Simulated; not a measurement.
# Liquid Na2CO3 at 1100 K (174 atoms): cost and accuracy of settings

One fixed geometry of liquid Na2CO3 at 1100 K (174 atoms) is solved on a ladder of settings. A setting counts as converged where the r.m.s. difference of forces stays under 1 % of the r.m.s. force.

Method: Kohn-Sham DFT, PBE, PAW (set soft_2), plane waves.

This is a report of a sequence of runs, with most program output left out.

## Step 1: The structure

The cell holds 174 atoms: 29 C, 87 O and 58 Na. Cell: a = 13.697 Å, b = 13.697 Å, c = 13.697 Å, α = 90.0°, β = 90.0°, γ = 90.0°. 58 Na+, 29 CO3 2- placed at random, at 1.99 g/cm³; overlaps pushed apart, then 10 ps at 1500 K with harmonic planar carbonate ions with charges +1 on C and -1 on O; Joung-Cheatham ions (J. Phys. Chem. B 112, 9020 (2008)); charges of ions scaled by 0.8. Snapshot after 20 ps at 1100 K and fixed volume. The starting density is a measured one.

What the set-up can't give: The starting topology of bonds comes from the classical model, and needn't be the one that DFT or experiment would give. Sampling is at Γ alone, for a cell whose shortest periodic width is 14 Å.

## Step 2: Plane-wave single point

The first run fixes the reference, at a cutoff of 420 eV.

The input, input.yaml:

```yaml
crystal:
  lattice:
    - [13.69749, 0.0, 0.0]
    - [0.0, 13.69749, 0.0]
    - [0.0, 0.0, 13.69749]
  atoms:
    - { symbol: C, position: [0.2825, 0.21528, 0.88177] }
    - { symbol: O, position: [0.21869, 0.27806, 0.86024] }
    - { symbol: O, position: [0.25829, 0.14643, 0.93942] }
    - { symbol: O, position: [0.37326, 0.2223, 0.84658] }
    - { symbol: C, position: [0.70584, 0.29679, 0.52816] }
    - { symbol: O, position: [0.76314, 0.28848, 0.45488] }
    - { symbol: O, position: [0.74821, 0.31032, 0.60997] }
    - { symbol: O, position: [0.61168, 0.31981, 0.52471] }
    - { symbol: C, position: [0.33426, 0.50231, 0.98039] }
    - { symbol: O, position: [0.3749, 0.43167, 0.02285] }
    - { symbol: O, position: [0.31194, 0.48636, 0.88638] }
    - { symbol: O, position: [0.30862, 0.57478, 0.02605] }
    - { symbol: C, position: [0.47647, 0.84791, 0.61569] }
    - { symbol: O, position: [0.49021, 0.75583, 0.62483] }
    - { symbol: O, position: [0.40853, 0.88036, 0.56149] }
    - { symbol: O, position: [0.54597, 0.89331, 0.64668] }
    - { symbol: C, position: [0.96063, 0.66217, 0.23973] }
    - { symbol: O, position: [0.04564, 0.6304, 0.21346] }
    - { symbol: O, position: [0.95947, 0.69742, 0.31994] }
    - { symbol: O, position: [0.89294, 0.68188, 0.17953] }
    - { symbol: C, position: [0.07845, 0.37486, 0.55929] }
    - { symbol: O, position: [0.10282, 0.31506, 0.49767] }
    - { symbol: O, position: [0.12658, 0.42649, 0.61603] }
    - { symbol: O, position: [0.98531, 0.38837, 0.57522] }
    - { symbol: C, position: [0.42351, 0.48608, 0.618] }
    - { symbol: O, position: [0.49353, 0.51802, 0.56039] }
    - { symbol: O, position: [0.3415, 0.46054, 0.57652] }
    - { symbol: O, position: [0.43351, 0.49846, 0.70781] }
    - { symbol: C, position: [0.61558, 0.28648, 0.05588] }
    - { symbol: O, position: [0.52172, 0.26757, 0.04517] }
    - { symbol: O, position: [0.64439, 0.22872, 0.13076] }
    - { symbol: O, position: [0.65722, 0.28096, 0.96863] }
    [... 136 atom lines left out ...]
    - { symbol: Na, position: [0.95949, 0.99422, 0.6847] }
    - { symbol: Na, position: [0.48184, 0.23383, 0.50985] }
    - { symbol: Na, position: [0.18087, 0.4082, 0.96669] }
    - { symbol: Na, position: [0.70376, 0.81901, 0.61055] }
    - { symbol: Na, position: [0.75911, 0.08534, 0.14745] }
    - { symbol: Na, position: [0.40102, 0.69883, 0.4965] }
kpoints:
  mp_grid: { grid: [1, 1, 1] }
hamiltonian:
  xc: pbe
scf:
  occupations: { method: gaussian, width: 0.05 }
output:
  forces: true
  stress: true
  populations: true
  dos:
    method: { smearing: { sigma: 0.15 } }
    de: 0.1
    projected: { site_lists: { C: [C], Na: [Na], O: [O] } }
  eigenvalues: true
  write_density: true
  write_potential: true
  volumetric_format: npy
  elf: true
```

Run with:

```bash
dft run input.yaml --threads 16 --pin off --max-ram 31232MiB --backend cpu --events-out ev --progress --plain --runs-dir out
```

Run time: 28 s. Hardware: 16 threads of Arm Neoverse V2, shared host; peak memory 4.7 GiB; 6.9 min of CPU time.

The program notes that the exchange-correlation potential is rough where the density is thin.

Numbers from this run:

```
free energy                                      : -142895.2938 eV
free energy per atom                             : -821.2373 eV/atom
SCF cycles                                       : 11
pressure                                         : 6.177 GPa
r.m.s. force component                           : 2.368 eV/Å
longest force                                    : 12.94 eV/Å
Fermi energy                                     : 4.005 eV
gap (highest filled to lowest empty level) : 0.9234 eV
spilling of the projection                       : 0.006944
```

The r.m.s. force component of 2.4 eV/Å and the pressure of 6.2 GPa set the scale for the differences below.

## Step 3: Support functions medium

With localised support functions most steps grow linearly with size, though the diagonalisation grows faster unless the density matrix is cut; this run measures error and cost at this size. Besides, the program derives a nominal cutoff of 464 eV for this run, against the reference's 420.

This step: Kohn-Sham DFT, PBE, PAW (set soft_2), localised support functions (medium).

input.yaml, the sections that differ from step 2:

```yaml
scf:
  occupations: { method: gaussian, width: 0.05 }
  eigensolver: { kind: { support_functions: { accuracy: medium } } }
  max_iter: 150
output:
  forces: true
  stress: true
  populations: true
  dos:
    method: { smearing: { sigma: 0.15 } }
    de: 0.1
    projected: { site_lists: { C: [C], Na: [Na], O: [O] } }
  eigenvalues: true
# crystal, kpoints, hamiltonian: as in step 2
```

Run time: 1.9 min. Hardware: 16 threads; peak memory 8.5 GiB.

The program notes that the band table was not solved further than the SCF left it and it switched symmetry off.

Keys that differ from the reference: support_functions.accuracy = "medium" and scf.max_iter = 150.

Forces differ from the reference by 5.9 meV/Å r.m.s., 0.25 % of their size, well within a tolerance of 1 %; the energy by -5.2 meV/atom and the pressure by -0.024 GPa. It took 1.9 min and 15 cycles; the reference's time can't be set against it, since the two runs asked for unlike analyses. The two runs also began from different starting densities, which bears on cycles and time.

## Step 4: Cutoff 350 eV

A lower cutoff means fewer plane waves; the question is what that does to the forces. It goes from 420 to 350 eV.

This step: Kohn-Sham DFT, PBE, PAW (set soft_2), plane waves.

input.yaml, the sections that differ from step 3:

```yaml
scf:
  occupations: { method: gaussian, width: 0.05 }
output:
  forces: true
  stress: true
  populations: true
  dos:
    method: { smearing: { sigma: 0.1 } }
    de: 0.1
    projected: { site_lists: { C: [C], Na: [Na], O: [O] } }
  eigenvalues: true
basis:
  ecutwfc: "350 eV"
# crystal, kpoints, hamiltonian: as in step 3
```

The job ended after 21 s (16 threads; peak memory 3.7 GiB).

The program notes that the cutoff lies under the one recommended for these potentials.

Forces differ from the reference by 29 meV/Å r.m.s., 1.2 % of their size, over a tolerance of 1 %; the energy by +51 meV/atom and the pressure by +0.14 GPa.

## Step 5: Functional LDA

LDA has no gradient correction and tends to overbind.

This step: Kohn-Sham DFT, LDA, PAW (set soft_2), plane waves.

Changes to input.yaml since step 4:

```diff
@@ -10,3 +10,3 @@
 hamiltonian:
-  xc: pbe
+  xc: lda
 scf:
@@ -22,3 +22 @@
   eigenvalues: true
-basis:
-  ecutwfc: "350 eV"
```

Wall time 25 s (16 threads); peak memory 4.5 GiB.

Forces differ from the reference by 321 meV/Å r.m.s., 14 % of their size; the pressure by -4.8 GPa and the gap by -0.13 eV.

## Step 6: Support functions high

The cell is solved in localised support functions. Besides, the program derives a nominal cutoff of 631 eV for this run, against the reference's 420.

This step: Kohn-Sham DFT, PBE, PAW (set soft_2), localised support functions (high).

input.yaml, the sections that differ from step 5:

```yaml
hamiltonian:
  xc: pbe
scf:
  occupations: { method: gaussian, width: 0.05 }
  eigensolver: { kind: { support_functions: { accuracy: high } } }
  max_iter: 150
output:
  forces: true
  stress: true
  populations: true
  dos:
    method: { smearing: { sigma: 0.08 } }
    de: 0.1
    projected: { site_lists: { C: [C], Na: [Na], O: [O] } }
  eigenvalues: true
# crystal, kpoints: as in step 5
```

Run time: 7.7 min. Hardware: 16 threads; peak memory 25 GiB; 2 h of CPU time.

Keys that differ from the reference: support_functions.accuracy = "high" and scf.max_iter = 150.

Forces differ from the reference by 5.7 meV/Å r.m.s., 0.24 % of their size, well within a tolerance of 1 %; the energy by -5.3 meV/atom and the pressure by -0.024 GPa. It took 7.7 min and 19 cycles; the reference's time can't be set against it, since the two runs asked for unlike analyses. The two runs also began from different starting densities, which bears on cycles and time.

## Step 7: All settings compared

Each row is set against the plane-wave reference (Kohn-Sham DFT, PBE, PAW (set soft_2), plane waves; r.m.s. force component 2.37 eV/Å). Energies are set beside the reference only for runs with its functional, potentials and electron count. The program adds a Pulay correction for the finite basis to its stress, so pressure follows the cutoff otherwise than in a code without one. Times are for 16 threads of Arm Neoverse V2, shared host. The reference's time includes ELF and grids, which some other runs skip.

| run | Δ force, r.m.s. (meV/Å) | share of r.m.s. force (%) | Δ energy (meV/atom) | Δ pressure (GPa) | Δ gap (eV) | cycles | time | host memory (GiB) |
| --- | --- | --- | --- | --- | --- | --- | --- | --- |
| reference | - | - | - | - | - | 11 | 28 s | 4.7 |
| support functions medium | 5.95 | 0.251 | -5.21 | -0.0243 | 0.0014 | 15 | 1.9 min | 8.5 |
| cutoff 350 eV | 28.6 | 1.21 | 51.0 | 0.14 | -0.0042 | 11 | 21 s | 3.7 |
| functional LDA | 321 | 13.6 | - | -4.83 | -0.130 | 11 | 25 s | 4.5 |
| support functions high | 5.75 | 0.243 | -5.26 | -0.024 | 0.001 | 19 | 7.7 min | 25 |

## Step 8: What the reference run shows

The comparisons rest on this run, so its electronic structure is set out here.

Neighbours are counted within 3.09 Å (O-Na), 1.73 Å (O-C).

Length of the force by element and coordination:

| element | coordination | atoms | mean length of the force (eV/Å) | spread | least | most |
| --- | --- | --- | --- | --- | --- | --- |
| C | all | 29 | 4.48 | 1.70 | 2.03 | 9.20 |
| Na | all | 58 | 0.671 | 0.305 | 0.0657 | 1.44 |
| Na | 2 | 1 | 0.451 | 0 | 0.451 | 0.451 |
| Na | 3 | 2 | 0.514 | 0.136 | 0.378 | 0.649 |
| Na | 4 | 7 | 0.730 | 0.294 | 0.297 | 1.22 |
| Na | 5 | 21 | 0.702 | 0.339 | 0.175 | 1.44 |
| Na | 6 | 19 | 0.607 | 0.286 | 0.0657 | 1.14 |
| Na | 7 | 7 | 0.751 | 0.266 | 0.256 | 1.17 |
| Na | 8 | 1 | 0.803 | 0 | 0.803 | 0.803 |
| O | all | 87 | 4.34 | 2.61 | 0.618 | 12.9 |
| O | 3 | 7 | 4.27 | 2.02 | 1.68 | 8.04 |
| O | 4 | 35 | 4.40 | 2.58 | 0.961 | 12.9 |
| O | 5 | 32 | 4.12 | 2.61 | 0.618 | 10.5 |
| O | 6 | 13 | 4.73 | 2.90 | 1.61 | 11.5 |

Löwdin charges by element and coordination (they lack the spilled electrons, 0.046 e an atom on average):

| element | coordination | atoms | mean charge (e) | spread | least | most |
| --- | --- | --- | --- | --- | --- | --- |
| C | all | 29 | 0.650 | 0.0233 | 0.612 | 0.714 |
| Na | all | 58 | 0.788 | 0.0158 | 0.763 | 0.831 |
| Na | 2 | 1 | 0.819 | 0 | 0.819 | 0.819 |
| Na | 3 | 2 | 0.803 | 0.01 | 0.793 | 0.814 |
| Na | 4 | 7 | 0.795 | 0.0146 | 0.781 | 0.829 |
| Na | 5 | 21 | 0.785 | 0.0123 | 0.771 | 0.820 |
| Na | 6 | 19 | 0.782 | 0.0116 | 0.765 | 0.816 |
| Na | 7 | 7 | 0.793 | 0.0232 | 0.763 | 0.831 |
| Na | 8 | 1 | 0.805 | 0 | 0.805 | 0.805 |
| O | all | 87 | -0.649 | 0.0365 | -0.728 | -0.578 |
| O | 3 | 7 | -0.660 | 0.0325 | -0.711 | -0.599 |
| O | 4 | 35 | -0.640 | 0.0398 | -0.728 | -0.578 |
| O | 5 | 32 | -0.653 | 0.0336 | -0.726 | -0.593 |
| O | 6 | 13 | -0.659 | 0.0296 | -0.698 | -0.618 |

States in the cell by windows of 1 eV, zero at the Fermi level; the larger projections on atomic orbitals stand beside the total:

| from (eV) | to (eV) | total | O p | Na s | C p | O s |
| --- | --- | --- | --- | --- | --- | --- |
| -14 | -11 | 0.0 | 0.0 | 0.0 | 0.0 | 0.0 |
| -11 | -10 | 0.4 | 0.2 | 0.0 | 0.0 | 0.1 |
| -10 | -9 | 39.6 | 22.4 | 1.7 | 0.6 | 10.9 |
| -9 | -8 | 71.2 | 42.6 | 1.4 | 15.1 | 9.5 |
| -8 | -7 | 100.5 | 65.2 | 1.3 | 19.1 | 13.1 |
| -7 | -6 | 20.4 | 13.0 | 0.2 | 4.5 | 2.3 |
| -6 | -5 | 0.0 | 0.0 | 0.0 | 0.0 | 0.0 |
| -5 | -4 | 56.5 | 53.1 | 2.2 | 0.2 | 0.2 |
| -4 | -3 | 128.7 | 123.4 | 2.5 | 0.4 | 0.4 |
| -3 | -2 | 54.5 | 53.0 | 0.6 | 0.1 | 0.1 |
| -2 | -1 | 47.0 | 46.2 | 0.2 | 0.0 | 0.1 |
| -1 | 0 | 3.3 | 3.2 | 0.0 | 0.0 | 0.0 |
| 0 | 1 | 3.4 | 0.4 | 2.3 | 0.2 | 0.4 |
| 1 | 2 | 12.5 | 1.7 | 7.5 | 1.1 | 1.0 |
| 2 | 3 | 26.7 | 3.6 | 15.2 | 2.9 | 1.5 |
| 3 | 4 | 45.1 | 10.5 | 14.9 | 10.8 | 1.2 |
| 4 | 5 | 48.3 | 8.8 | 17.0 | 8.8 | 1.1 |

Between -26 and -14 eV lie 522 more states.

The stored curve holds about 1044 of the 1160 electrons; the rest, give or take the few that broadening carries across the Fermi level, lie in deeper levels below its range.

The levels nearest the highest filled one (over half full), pooled over k-points and spins:

| level less the highest filled one (eV) | occupation |
| --- | --- |
| -0.862 | 2 |
| -0.805 | 2 |
| -0.792 | 2 |
| -0.751 | 2 |
| -0.458 | 2 |
| 0 | 2 |
| 0.923 | 0 |
| 1.45 | 0 |
| 1.87 | 0 |
| 1.96 | 0 |
| 2.18 | 0 |
| 2.31 | 0 |

Valence density in the ac plane at fractional y = 0.291, with atoms of O and C and Na within 0.2 Å of it. It is the smooth field of the valence electrons, not physical close to the nuclei.

Ten steps, logarithmic in the rise over the least value, from '0' (0 e/Å³) to '9' (13 e/Å³), each cell a mean:
```
000000000000000000122223688631000000000
000000123221000000000012466420000000000
000001357642111110000000111100000000000
000001368753122210000000000000000000000
013542234431112110000000000000000000000
025763101100111112332100000000000000000
002321000000000024776310000000000000000
000000000000000025786310000122210000000
000000011100000012343100001366531000000
001110123310000000000112222477642000001
112343212110000000111245654565421000111
124676310011100001221246655555431000000
024665311245531000111123433467863100000
001222101478742100000001101357753100000
000000001356642110000000000123321000000
000000000134555542100000243100000000000
000000000123457763100003899510001100000
000000000011235542100002788400122211000
000000000000011110000000121000122211000
001123321000000000000001121100011110000
112357763100000000011112332100012431000
222357863101110000234434443100038984101
221134532000000001367655553100037973101
110001100000000001356544565320001210000
```
Columns run along a (13.7 Å), rows up along c (13.7 Å). Atoms in or near the plane, at fractional coordinates: O at (0.22, 0.86), C at (0.71, 0.53), O at (0.76, 0.45), C at (0.62, 0.06), O at (0.66, 0.97), O at (0.49, 0.70), O at (0.29, 0.43), O at (0.15, 0.11), Na at (0.85, 0.08), Na at (0.65, 0.29).

Electrostatic potential energy in the ac plane at fractional y = 0.291, with atoms of O and C and Na within 0.2 Å of it. With pseudopotentials it is smooth inside the atoms' cores, unlike the true potential.

Ten even steps from '0' (-39 eV) to '9' (8 eV), each cell a mean:
```
999999999999999999999998300499999999999
999999999999999999989999744899999999999
999999952268999999889999999999999999999
999899830158999999999999999999999999999
987568987799999999999999999999999999999
984127899998888999999999999999999889999
987678899998889997214999999999998888899
998888888888999996103899999999999888899
999998887888999999989999999842599999999
999998876678999999999999998610289999899
999878887889999998889985463114899998888
997214999999999988778972142003799999889
998426999975699988888998888620049999999
999999999820079998889999999951159999999
999999999963378999999999999999999999999
999988899984014689999988767899999988999
999999999986320039999886100589999998999
999999999999886679999887312689999999999
999999999999999999999998888999999999999
999999999999999999999999999999999999999
998752259998889999999999899999998778999
998840038988888999997774358999872016899
999997789998889999930130007999872127899
999999999999999999964474215899988788999
```
Columns run along a (13.7 Å; values clipped at the 3rd and 97th percentile), rows up along c (13.7 Å). Atoms in or near the plane, at fractional coordinates: O at (0.22, 0.86), C at (0.71, 0.53), O at (0.76, 0.45), C at (0.62, 0.06), O at (0.66, 0.97), O at (0.49, 0.70), O at (0.29, 0.43), O at (0.15, 0.11), Na at (0.85, 0.08), Na at (0.65, 0.29).

Mean Löwdin charges: C +0.65, Na +0.79, O -0.65 e (they miss 0.69 % of the electrons, so they add up to more than the cell's charge). The largest share in the top eV of filled states is O p (99 % of the projected weight), and in the lowest eV of empty states Na s (62 % of the projected weight).

(Part 1 of 2 ends here.)

[Logs are printed without paths, hosts, clocks, repeated set-up lines and the standing remarks that a program may print on its own settings, such as how far it seeks lower states.]

[Hosts, paths, dates, database ids (printed as entryN), source tags and the programs' standing remarks are cut or masked in the printed files.]
